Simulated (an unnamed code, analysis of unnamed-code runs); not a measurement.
# Charge state 0 of V_C (C site 1) in SiC (F-43m)

Aim: the structure, spin and electronic states of V_C (C site 1) in SiC (F-43m) with charge 0. The model is a cell of 250 host atoms with 1 C taken out.

Method: plane-wave PAW DFT, LDA; relaxation and single points of a defect supercell, in the unnamed code.

## (1) Set-up

The cell holds 249 atoms: 125 Si and 124 C. Its edges and angles: a = 15.305 Å, b = 15.305 Å, c = 15.305 Å, α = 60.0°, β = 60.0°, γ = 60.0°. It derives from SiC (space group F-43m). Nearest the centre at fractional (0.450, 0.450, 0.450): Si126 at 1.87 Å, Si134 at 1.87 Å, Si174 at 1.87 Å, Si125 at 1.87 Å, C135 at 3.06 Å, C175 at 3.06 Å, C127 at 3.06 Å, C78 at 3.06 Å.

Known beforehand: the electronic dielectric constant, 7.01, and the static one, 10.34, computed on the host (DFPT, PBEsol, on the LDA cell), and a cell off the functional's own equilibrium shifts the ionic part.

The cell's shortest repeat is 15.3 Å.

The total moment is held at 2 μB.

## (2) Geometry, LDA

Each atom starts 0.05 Å or so off its site in a random direction: a symmetric start keeps its symmetry, and would miss off-centre moves and Jahn–Teller distortions. Forces are taken at the zone centre alone. The moment is locked at 2 μB to get this spin state; other moments, where tried, are runs of their own.

File q0_M2.relax_smeared/input.yaml:

```yaml
crystal:
  lattice:
    - [0.0, 2.16448637, 2.16448637]
    - [2.16448637, 0.0, 2.16448637]
    - [2.16448637, 2.16448637, 0.0]
  atoms:
    - { symbol: Si, position: [0.0, 0.0, 0.0] }
    - { symbol: C, position: [0.25, 0.25, 0.25] }
  supercell: [5, 5, 5]
  defects: [{ vacancy: 125 }]
basis:
  ecutwfc: 420
  xc_grid: 2
hamiltonian:
  xc: lda
kpoints:
  mp_grid: { grid: [1, 1, 1] }
magnetization:
  spin_polarized: true
  initial_magnetization: 2
  spin_locking: { lock_magnetization: hard }
scf:
  occupations: { method: fermi_dirac, width: 0.01 }
  max_iter: 100
output:
  forces: true
  charged_corrections: { epsilon: 7.01, static_epsilon: 10.34 }
relax:
  f_tol: 0.01
  max_steps: 80
  random_displacement: { amplitude: 0.05, seed: 9 }
checkpoint:
  write: "../q0_M2.relax_smeared.run"
  compress: false
  write_wavefunctions: true
  write_every: 100000
```

Command:

```
$ dft run input.yaml --threads 8 --pin off --max-ram 18841MiB --backend cpu --events-out ev --progress --plain --runs-dir out
```

Numbers of over 12 decimals in the logs are rounded to 6 here.

Output:

```text
[... repeated set-up lines and file paths are left out, and long positions are rounded to six places ...]
Engine: dft, aarch64-unknown-linux-gnu
Pseudopotentials: kind: paw
Pseudopotential: Si, paw, valence charge 4, recommended cutoff 420 eV (normal), Si.paw
Pseudopotential: C, paw, valence charge 4, recommended cutoff 420 eV (normal), C.paw
Functional definition: SPW92
  exchange = slater_x
  correlation = pw_c
Crystal: 249 atoms, lattice volume = 2535.155 Å³
Basis set: ecut = 420 eV, 49757 PW (Γ), exchange–correlation on 216×216×216 points (8 copies of the dense FFT grid, shifted against one another)
Bands: 748, of which v1, the nominal top of the filled ones, is band 498 counted from 1 (497 counted from 0)
Symmetry: 1 space group operations
k-points: 1
Non-local potential: Si, projectors of the file, l = 0: 2, l = 1: 2, l = 2: 2
Non-local potential: C, projectors of the file, l = 0: 2, l = 1: 2, l = 2: 1
PAW form: soft (Blöchl's): semilocal exchange-correlation on the pseudo side does not see the compensation charge
PAW frozen core: Si, regenerated for the run's functional, and the local potential with it (the file was generated under x = pbe(κ = 0.804, μ = 0.219515), c = pbe(β = 0.066725))
PAW frozen core: C, regenerated for the run's functional, and the local potential with it (the file was generated under x = pbe(κ = 0.804, μ = 0.219515), c = pbe(β = 0.066725))
PAW one-centre angular grid: Si, 110 points (default); XC on 64 Gauss nodes
PAW one-centre angular grid: C, 110 points (default); XC on 64 Gauss nodes
Initial density: superposition of atomic densities (chi_scale 0.1, normalization cell)
Starting moments: Σ|m| = 2 μB on 249 of 249 sites
Initial wavefunctions: pseudopotential atomic-orbital guess
Functional: x = slater, c = lda
SCF iter   1: F=—  HF=-106504.875891 eV  |F-HF|=—  |Δ(HF+E_count)|=         —  Δρ=7.86e-2 (↑7.80e-2 ↓7.86e-2)  dr2=7.64e2  dr2_m=6.34e-3  M=2.000 μB ∫|m|=2.000 μB  β_m=0.30  ethr=3.10e-3  ⟨swp⟩=5.0  Hψ=6128  notcnv=0  defer=446
preconditioner: auto → Resta (q_TF=auto, 2.335 Å⁻¹)  ε∞=4.2  [insulator: Δε(μ)=0.042 eV  Ē_g=12.990 eV  σ=0.010 eV  W_gap=0.78  n_scr=536 (ndim 8)  ℏωp=23.3 eV  f_vac=0.000  D(μ)=22.60/eV (n_scr^D=88)  ε∞_Penn≈4.2]
spin=Collinear: Resta preconditioning applied to the charge; magnetization (m = ρ↑ − ρ↓) channel mixes plain (no charge-response kernel on spin).
SCF iter   2: F=—  HF=-106336.779117 eV  |F-HF|=—  |Δ(HF+E_count)|=    1.68e2  Δρ=4.29e-2 (↑4.27e-2 ↓4.29e-2)  dr2=2.23e2  dr2_m=6.86e-2  M=2.000 μB ∫|m|=2.003 μB  β_m=0.47  ethr=3.10e-3  ⟨swp⟩=3.0  Hψ=2746  notcnv=0  defer=482
SCF iter   3: F=—  HF=-106268.697849 eV  |F-HF|=—  |Δ(HF+E_count)|=    6.81e1  Δρ=1.20e-2 (↑1.20e-2 ↓1.19e-2)  dr2=1.28e1  dr2_m=1.79e-2  M=2.000 μB ∫|m|=2.048 μB  β_m=0.73  ethr=3.10e-3  ⟨swp⟩=3.0  Hψ=2752  notcnv=0  defer=472
SCF iter   4: F=—  HF=-106265.428783 eV  |F-HF|=—  |Δ(HF+E_count)|=    3.27e0  Δρ=2.40e-3 (↑2.40e-3 ↓1.82e-3)  dr2=1.44e0  dr2_m=1.38e-2  M=2.000 μB ∫|m|=2.050 μB  β_m=0.75  ethr=1.29e-3  ⟨swp⟩=2.5  Hψ=1738  notcnv=0  defer=484
SCF iter   5: F=—  HF=-106265.338830 eV  |F-HF|=—  |Δ(HF+E_count)|=   9.00e-2  Δρ=1.55e-3 (↑1.55e-3 ↓7.01e-4)  dr2=2.66e-1  dr2_m=1.23e-2  M=2.000 μB ∫|m|=2.034 μB  β_m=0.88  ethr=1.45e-4  ⟨swp⟩=2.5  Hψ=1085  notcnv=0  defer=484
SCF iter   6: F=—  HF=-106265.319454 eV  |F-HF|=—  |Δ(HF+E_count)|=   1.94e-2  Δρ=3.99e-4 (↑3.99e-4 ↓2.95e-4)  dr2=1.28e-1  dr2_m=3.92e-4  M=2.000 μB ∫|m|=2.048 μB  β_m=0.93  ethr=2.67e-5  ⟨swp⟩=3.0  Hψ=1853  notcnv=0  defer=484
SCF iter   7: F=—  HF=-106265.304541 eV  |F-HF|=—  |Δ(HF+E_count)|=   1.49e-2  Δρ=2.28e-4 (↑2.28e-4 ↓1.45e-4)  dr2=2.97e-2  dr2_m=3.12e-4  M=2.000 μB ∫|m|=2.055 μB  β_m=0.97  ethr=1.29e-5  ⟨swp⟩=2.5  Hψ=1412  notcnv=0  defer=484
SCF iter   8: F=—  HF=-106265.301404 eV  |F-HF|=—  |Δ(HF+E_count)|=   3.14e-3  Δρ=1.39e-4 (↑1.39e-4 ↓8.58e-5)  dr2=5.78e-3  dr2_m=5.35e-5  M=2.000 μB ∫|m|=2.055 μB  β_m=0.98  ethr=2.98e-6  ⟨swp⟩=2.5  Hψ=1832  notcnv=0  defer=484
SCF iter   9: F=—  HF=-106265.300572 eV  |F-HF|=—  |Δ(HF+E_count)|=   8.32e-4  Δρ=6.30e-5 (↑6.30e-5 ↓4.16e-5)  dr2=9.86e-4  dr2_m=1.41e-5  M=2.000 μB ∫|m|=2.054 μB  β_m=0.97  ethr=5.81e-7  ⟨swp⟩=3.0  Hψ=1889  notcnv=0  defer=472
SCF iter  10: F=—  HF=-106265.300656 eV  |F-HF|=—  |Δ(HF+E_count)|=   8.42e-5  Δρ=2.35e-5 (↑2.35e-5 ↓1.41e-5)  dr2=2.96e-4  dr2_m=2.63e-6  M=2.000 μB ∫|m|=2.055 μB  β_m=0.98  ethr=9.90e-8  ⟨swp⟩=2.0  Hψ=1968  notcnv=0  defer=472
SCF iter  11: F=—  HF=-106265.300618 eV  |F-HF|=—  |Δ(HF+E_count)|=   3.84e-5  Δρ=1.07e-5 (↑1.07e-5 ↓8.48e-6)  dr2=7.41e-5  dr2_m=3.48e-7  M=2.000 μB ∫|m|=2.055 μB  β_m=0.99  ethr=2.97e-8  ⟨swp⟩=2.5  Hψ=1932  notcnv=0  defer=472
SCF iter  12: F=—  HF=-106265.300607 eV  |F-HF|=—  |Δ(HF+E_count)|=   1.02e-5  Δρ=8.53e-6 (↑8.53e-6 ↓5.03e-6)  dr2=2.17e-5  dr2_m=3.18e-7  M=2.000 μB ∫|m|=2.055 μB  β_m=1.00  ethr=7.44e-9  ⟨swp⟩=2.0  Hψ=1550  notcnv=0  defer=472
SCF iter  13: F=—  HF=-106265.300605 eV  |F-HF|=—  |Δ(HF+E_count)|=   2.75e-6  Δρ=4.24e-6 (↑4.24e-6 ↓2.26e-6)  dr2=5.29e-6  dr2_m=7.47e-8  M=2.000 μB ∫|m|=2.055 μB  β_m=1.00  ethr=2.18e-9  ⟨swp⟩=2.0  Hψ=1772  notcnv=0  defer=472
SCF iter  14: F=—  HF=-106265.300604 eV  |F-HF|=—  |Δ(HF+E_count)|=   7.09e-7  Δρ=2.47e-6 (↑2.47e-6 ↓1.19e-6)  dr2=1.21e-6  dr2_m=3.24e-8  M=2.000 μB ∫|m|=2.055 μB  β_m=1.00  ethr=2.51e-10  ⟨swp⟩=3.0  Hψ=3249  notcnv=0
SCF iter  15: F=-106265.300604 eV  HF=-106265.300604 eV  |F-HF|=2.50e-7  |Δ(HF+E_count)|=   1.47e-7  Δρ=1.06e-6 (↑1.06e-6 ↓5.38e-7)  dr2=2.85e-7  dr2_m=6.27e-9  M=2.000 μB ∫|m|=2.055 μB  ethr=1.22e-10  ⟨swp⟩=3.0  Hψ=2825  notcnv=0
SCF 1 converged in 15 iterations: F = -106265.300604 eV  dr2 = 2.85e-7
  greatest PAW one-centre occupation: 0.653 electrons in one spin orbital (limit 2), on the Si atom at site 125 (counted from 0), in its partial waves of l = 0
relax step   1: F+E_penalty+E_count = -106265.30060357 eV  Δ(F+E_penalty+E_count) = +0.000e0 eV  max|allowed force component| = 2.252e0 eV/Å  Δτ_max = 0.0000 Å  (15 SCF iters, dr2 threshold 2.50e-6 eV, accepted)
[... the SCF cycles and remarks between the steps are left out from here to the last step ...]
relax step   2: F+E_penalty+E_count = -106270.97441549 eV  Δ(F+E_penalty+E_count) = -5.674e0 eV  max|allowed force component| = 1.198e0 eV/Å  Δτ_max = 0.0607 Å  (8 SCF iters, dr2 threshold 1.00e-4 eV, accepted)
relax step   3: F+E_penalty+E_count = -106272.99128686 eV  Δ(F+E_penalty+E_count) = -2.017e0 eV  max|allowed force component| = 3.508e-1 eV/Å  Δτ_max = 0.0505 Å  (8 SCF iters, dr2 threshold 8.97e-5 eV, accepted)
relax step   4: F+E_penalty+E_count = -106272.87427617 eV  Δ(F+E_penalty+E_count) = +1.170e-1 eV  max|allowed force component| = 1.023e0 eV/Å  Δτ_max = 0.2000 Å  (7 SCF iters, dr2 threshold 1.06e-5 eV, rejected (line search))
relax step   5: F+E_penalty+E_count = -106273.06592180 eV  Δ(F+E_penalty+E_count) = -7.463e-2 eV  max|allowed force component| = 2.823e-1 eV/Å  Δτ_max = 0.0612 Å  (11 SCF iters, accepted)
relax step   6: F+E_penalty+E_count = -106273.04083846 eV  Δ(F+E_penalty+E_count) = +2.508e-2 eV  max|allowed force component| = 5.526e-1 eV/Å  Δτ_max = 0.0974 Å  (6 SCF iters, dr2 threshold 6.83e-6 eV, rejected (line search))
relax step   7: F+E_penalty+E_count = -106273.08647705 eV  Δ(F+E_penalty+E_count) = -2.056e-2 eV  max|allowed force component| = 9.320e-2 eV/Å  Δτ_max = 0.0487 Å  (7 SCF iters, accepted)
relax step   8: F+E_penalty+E_count = -106273.09018059 eV  Δ(F+E_penalty+E_count) = -3.704e-3 eV  max|allowed force component| = 2.138e-2 eV/Å  Δτ_max = 0.0117 Å  (5 SCF iters, dr2 threshold 9.47e-7 eV, accepted)
SCF iter   1: F=—  HF=-106273.090288 eV  |F-HF|=—  |Δ(HF+E_count)|=         —  Δρ=6.19e-5 (↑6.19e-5 ↓5.88e-5)  dr2=3.77e-4  dr2_m=3.55e-6  M=2.000 μB ∫|m|=2.051 μB  β_m=0.30  ethr=3.02e-7  ⟨swp⟩=4.5  Hψ=3424  notcnv=0  defer=477
SCF iter   2: F=—  HF=-106273.090231 eV  |F-HF|=—  |Δ(HF+E_count)|=   5.64e-5  Δρ=4.24e-5 (↑4.24e-5 ↓4.00e-5)  dr2=1.60e-4  dr2_m=1.92e-6  M=2.000 μB ∫|m|=2.051 μB  β_m=0.59  ethr=3.79e-8  ⟨swp⟩=1.0  Hψ=1722  notcnv=0  defer=477
SCF iter   3: F=—  HF=-106273.090157 eV  |F-HF|=—  |Δ(HF+E_count)|=   7.44e-5  Δρ=7.80e-6 (↑7.80e-6 ↓6.58e-6)  dr2=4.12e-6  dr2_m=1.35e-7  M=2.000 μB ∫|m|=2.051 μB  β_m=0.65  ethr=1.61e-8  ⟨swp⟩=2.0  Hψ=1961  notcnv=0  defer=477
SCF iter   4: F=—  HF=-106273.090401 eV  |F-HF|=—  |Δ(HF+E_count)|=   2.44e-4  Δρ=2.01e-6 (↑2.01e-6 ↓1.82e-6)  dr2=2.79e-7  dr2_m=8.73e-9  M=2.000 μB ∫|m|=2.051 μB  β_m=0.76  ethr=4.14e-10  ⟨swp⟩=2.0  Hψ=1996  notcnv=0  defer=477
SCF iter   5: F=-106273.090401 eV  HF=-106273.090401 eV  |F-HF|=2.06e-8  |Δ(HF+E_count)|=   2.49e-8  Δρ=4.71e-7 (↑4.71e-7 ↓3.95e-7)  dr2=3.12e-8  dr2_m=6.91e-10  M=2.000 μB ∫|m|=2.051 μB  ethr=1.00e-11  ⟨swp⟩=3.5  Hψ=3495  notcnv=0
SCF 9 converged in 5 iterations: F = -106273.090401 eV  dr2 = 3.12e-8
relax step   9: F+E_penalty+E_count = -106273.09040076 eV  Δ(F+E_penalty+E_count) = -2.202e-4 eV  max|allowed force component| = 5.914e-3 eV/Å  Δτ_max = 0.0026 Å  (5 SCF iters, accepted)
NSCF: frozen V_eff on 1 k-points
the band table was solved once a step of the walk had ended and its energy, with any forces and stress, was formed, with the checks that follow a solve (6473 applications of the Hamiltonian). They found nothing against the state; [...]
SCF converged after 5 iterations
Magnetization: 2.0000 μB (499.0000 up, 497.0000 down)
Absolute magnetization: 2.0541 μB (∫|ρ↑−ρ↓|, with the PAW one-centre terms)
Spin contamination: 0.0017 ħ² per cell (⟨S²⟩ above its minimum at these occupations)
Per-site moments (μB) at R_I (Å): [(0.0010749, 0.772865), (-0.000292874, 0.772309), (0.000834071, 0.772742), [... 246 left out ...]
Free energy (F): -106273.090401 eV
Harris-Foulkes:  -106273.090401 eV  (|F-HF|=2.06e-8)
Internal energy: -106273.073881 eV  (E = F + TS)
E sigma→0 (E₀):  -106273.082141 eV
Entropy (-TS):   -0.016520 eV (-0.066 meV/atom)
Fermi energy:    11.214494 (↑ 11.216862, ↓ 10.352528) eV
--- Per-component energies (eV) ---
  E_band       = 3558.772242
  E_kinetic    = 17018.996104
  E_local      = -13249.507986  (includes V_loc(G=0)·N_el)
  E_nonlocal   = 6739.461547
  E_hartree    = 4016.535327
  E_xc         = -13081.512445
  E_vxc        = -13663.987856  (∫ρ·V_xc dr)
  E_paw        = -72170.679206  (= ΣΔE_a)
  E_vpaw       = -1319.261442  (= ΣTr[D̂ρ^β])
  E_aug_tail   = 0.001964  (compensation charges beyond the density's cutoff)
  E_ewald      = -35564.701757
  E_core_change = 18.332571  (= ΣΔE_core)
  E_smearing   = -0.016520  (= −TS)
  E_closure    = 0.000000  (closes the sum)
  Σ components = -106273.090401   (vs F -106273.090401, Δ=0.00e0)
--- Forces (eV/Å), atoms counted from 1 ---
  atom   1  Si     0.00107094    -0.00004669    -0.00095290
  atom   2  C     -0.00059647    -0.00026428    -0.00068367
  [... 73 atoms left out ...]
  atom  76  C     -0.00047067     0.00165472     0.00273618
  [... 1 atom left out ...]
  atom  78  C      0.00078603    -0.00118451    -0.00025096
  [... 7 atoms left out ...]
  atom  86  C      0.00143391    -0.00451535     0.00245906
  [... 37 atoms left out ...]
  atom 124  C      0.00171699     0.00165115     0.00119949
  atom 125  Si    -0.00355042    -0.00407537    -0.00033126
  atom 126  Si     0.00155790    -0.00180736     0.00576387
  atom 127  C     -0.00190784     0.00200454     0.00205304
  [... 6 atoms left out ...]
  atom 134  Si     0.00248256    -0.00170382    -0.00591413
  [... 30 atoms left out ...]
  atom 165  C     -0.00231781    -0.00004875     0.00173163
  [... 8 atoms left out ...]
  atom 174  Si    -0.00130736     0.00456852    -0.00190457
  [... 75 atoms left out ...]
  max |Σ_I F_I| component: 3.15e-5 eV/Å
--- Band table (eV) ---
  k-point 0 ↑: bands = ["-5.9961", "-5.2503", "-5.2246", "-5.2242", [... 740 left out ...] "17.7630", "17.7634", "17.7841", "17.7928"]
  k-point 0 ↓: bands = ["-5.9872", "-5.2375", "-5.2157", "-5.2153", [... 740 left out ...] "17.7722", "17.7726", "17.7923", "17.8004"]
--- Relaxed structure (9 steps of the walk, 7 accepted, 0 SCFs on fresh bases) ---
  F+E_penalty+E_count = -106273.09040076 eV   max|allowed force component| = 5.914e-3 eV/Å
  atoms:
    - { symbol: Si, position: [0.000456, 0.000140, -0.000411] }
    - { symbol: C, position: [0.050340, 0.050173, 0.049616] }
    [... 73 atoms left out ...]
    - { symbol: C, position: [0.255101, 0.449927, 0.449375] }
    [... 1 atom left out ...]
    - { symbol: C, position: [0.247785, 0.451899, 0.650502] }
    [... 7 atoms left out ...]
    - { symbol: C, position: [0.247823, 0.651013, 0.451363] }
    [... 37 atoms left out ...]
    - { symbol: C, position: [0.451808, 0.450196, 0.247342] }
    - { symbol: Si, position: [0.406627, 0.395736, 0.395177] }
    - { symbol: Si, position: [0.395579, 0.406594, 0.602505] }
    - { symbol: C, position: [0.450070, 0.451910, 0.650505] }
    [... 6 atoms left out ...]
    - { symbol: Si, position: [0.395637, 0.602996, 0.406058] }
    [... 30 atoms left out ...]
    - { symbol: C, position: [0.650915, 0.247910, 0.449652] }
    [... 8 atoms left out ...]
    - { symbol: Si, position: [0.602771, 0.395743, 0.395138] }
    [... 75 atoms left out ...]
```

Run time: 11 min. Hardware: 8 threads of Arm Neoverse V1, shared host; peak memory 9.7 GiB.

Step by step:

| step | energy less that of the first step (eV) | largest force component (eV/Å) |
| --- | --- | --- |
| 1 | 0.0000 | 2.2520 |
| 2 | -5.6738 | 1.1981 |
| 3 | -7.6907 | 0.3508 |
| 4 | -7.5737 | 1.0225 |
| 5 | -7.7653 | 0.2823 |
| 6 | -7.7402 | 0.5526 |
| 7 | -7.7859 | 0.0932 |
| 8 | -7.7896 | 0.0214 |
| 9 | -7.7898 | 0.0059 |

Relaxation steps 4, 6 were tried and not accepted.

The atoms that moved most (Å, from the sites as typed, ahead of the random displacement, the mean shift of all atoms taken out):

| atom | dx | dy | dz | length |
| --- | --- | --- | --- | --- |
| Si174 | -0.098 | -0.021 | -0.021 | 0.103 |
| Si125 | -0.098 | 0.021 | 0.021 | 0.102 |
| Si126 | 0.099 | -0.019 | 0.019 | 0.102 |
| Si134 | 0.098 | 0.020 | -0.019 | 0.102 |
| C175 | -0.007 | -0.050 | -0.050 | 0.071 |
| C76 | -0.007 | 0.050 | 0.050 | 0.071 |
| C133 | 0.007 | 0.050 | -0.049 | 0.070 |
| C118 | 0.007 | -0.049 | 0.049 | 0.070 |

The largest force component ends at 0.0059 eV/Å, within the tolerance of 0.01 eV/Å. The energy fell by 7.79 eV, counted from the randomly displaced start.

The atoms nearest to the centre after the run:

| atom | distance (Å) |
| --- | --- |
| Si125 | 1.908 |
| Si126 | 1.908 |
| Si174 | 1.912 |
| Si134 | 1.914 |
| C118 | 2.987 |
| C76 | 2.988 |
| C175 | 2.992 |
| C133 | 2.995 |

(Continued in part 2 of 2.)

[Logs are printed without paths, hosts, clocks, repeated set-up lines and the standing remarks that a program may print on its own settings, such as how far it seeks lower states.]

[Hosts, paths, dates, database ids (printed as entryN), source tags and the programs' standing remarks are cut or masked in the printed files.]

[A defect's name tells the site on which it was built; relaxed atoms can leave that site.]

[For some hosts the program warned that the k-mesh of the response run may be too coarse for force constants and the static dielectric constant; such warnings are not shown here.]
